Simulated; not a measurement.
## GdSi: parallel and opposed starts: cost of one run

LDA; plane-wave spin-polarised DFT, collinear, default PAW files, self-consistent single point. The cell holds 16 atoms.

This order needs a doubled cell of 16 atoms.

Input file input.yaml:

```yaml
crystal:
  lattice:
    - [5.7642559145, 0.0, 0.0]
    - [0.0, 3.8902639601, 0.0]
    - [-0.0082209648, 0.0, 15.8882984808]
  atoms:
    - { symbol: Gd, position: [0.88450982, 0.25, 0.089604825], spin: 7.0 }
    - { symbol: Gd, position: [0.88450982, 0.25, 0.589604825], spin: -7.0 }
    - { symbol: Gd, position: [0.38384708, 0.75, 0.16036939], spin: 7.0 }
[... 7 atom lines left out ...]
    - { symbol: Si, position: [0.12107471, 0.25, 0.266952025] }
    - { symbol: Si, position: [0.12107471, 0.25, 0.766952025] }
    - { symbol: Si, position: [0.6202743, 0.75, 0.48324559] }
    - { symbol: Si, position: [0.6202743, 0.75, 0.98324559] }
    - { symbol: Si, position: [0.87892529, 0.75, 0.233047975] }
    - { symbol: Si, position: [0.87892529, 0.75, 0.733047975] }
magnetization:
  spin_polarized: true
kpoints:
  mp_grid: { grid: [8, 12, 3] }
hamiltonian:
  xc: lda
scf:
  occupations: { method: fermi_dirac, width: 0.05 }
  lower_state_search: "off"
checkpoint:
  write: ground.run
  compress: false
  write_wavefunctions: false
  write_every: 100000
```

Started as:

```
> dft run input.yaml --threads 4 --pin off --max-ram 8192MiB --backend cpu --events-out ev --progress --plain --runs-dir out
```

The cutoff in use is 420 eV. For reference, a run of the same kind (8 atoms, 182 k-points, 70 bands, 3,521 plane waves and two spins; 19 SCF cycles) took 4.2 min and 2.9 GiB on the same hardware.

What time and memory should one allow on 4 threads of Arm Neoverse V1, shared host?

A cutoff of 420 eV is a sphere of radius 10.5 Å⁻¹, so a cell of 356 Å³ holds about V·G³/6π² = 6,963 plane waves. Symmetry cuts the 8×12×3 mesh from 288 to 91 points. The run has 91 k-points, 140 bands, 6,995 plane waves and two spins. Taking the work of a cycle as k-points × spins × bands × plane waves, that is 2 times the reference, or 8.3 min at the reference's 19 cycles. The run needed 20 SCF cycles, which makes it about 8.7 min. One copy of the wavefunctions takes 2.7 GiB at 16 bytes a coefficient, against 1.3 GiB in the reference; grids, projectors and work arrays come on top. Measured: about 5.3 min, with a peak of 4.7 GiB. The run was quicker than this simple count says.

[Logs and program files are shortened in this print: banners, set-up blocks, solver, clock and traceback lines can be left out without a mark of their own.]

[Logs are printed without paths, hosts, clocks, repeated set-up lines and the standing remarks that a program may print on its own settings, such as how far it seeks lower states.]

[Hosts, paths, dates, database ids (printed as entryN), source tags and the programs' standing remarks are cut or masked in the printed files.]

[Where a cell is said to come from a database of computed structures, the database is the Materials Project.]
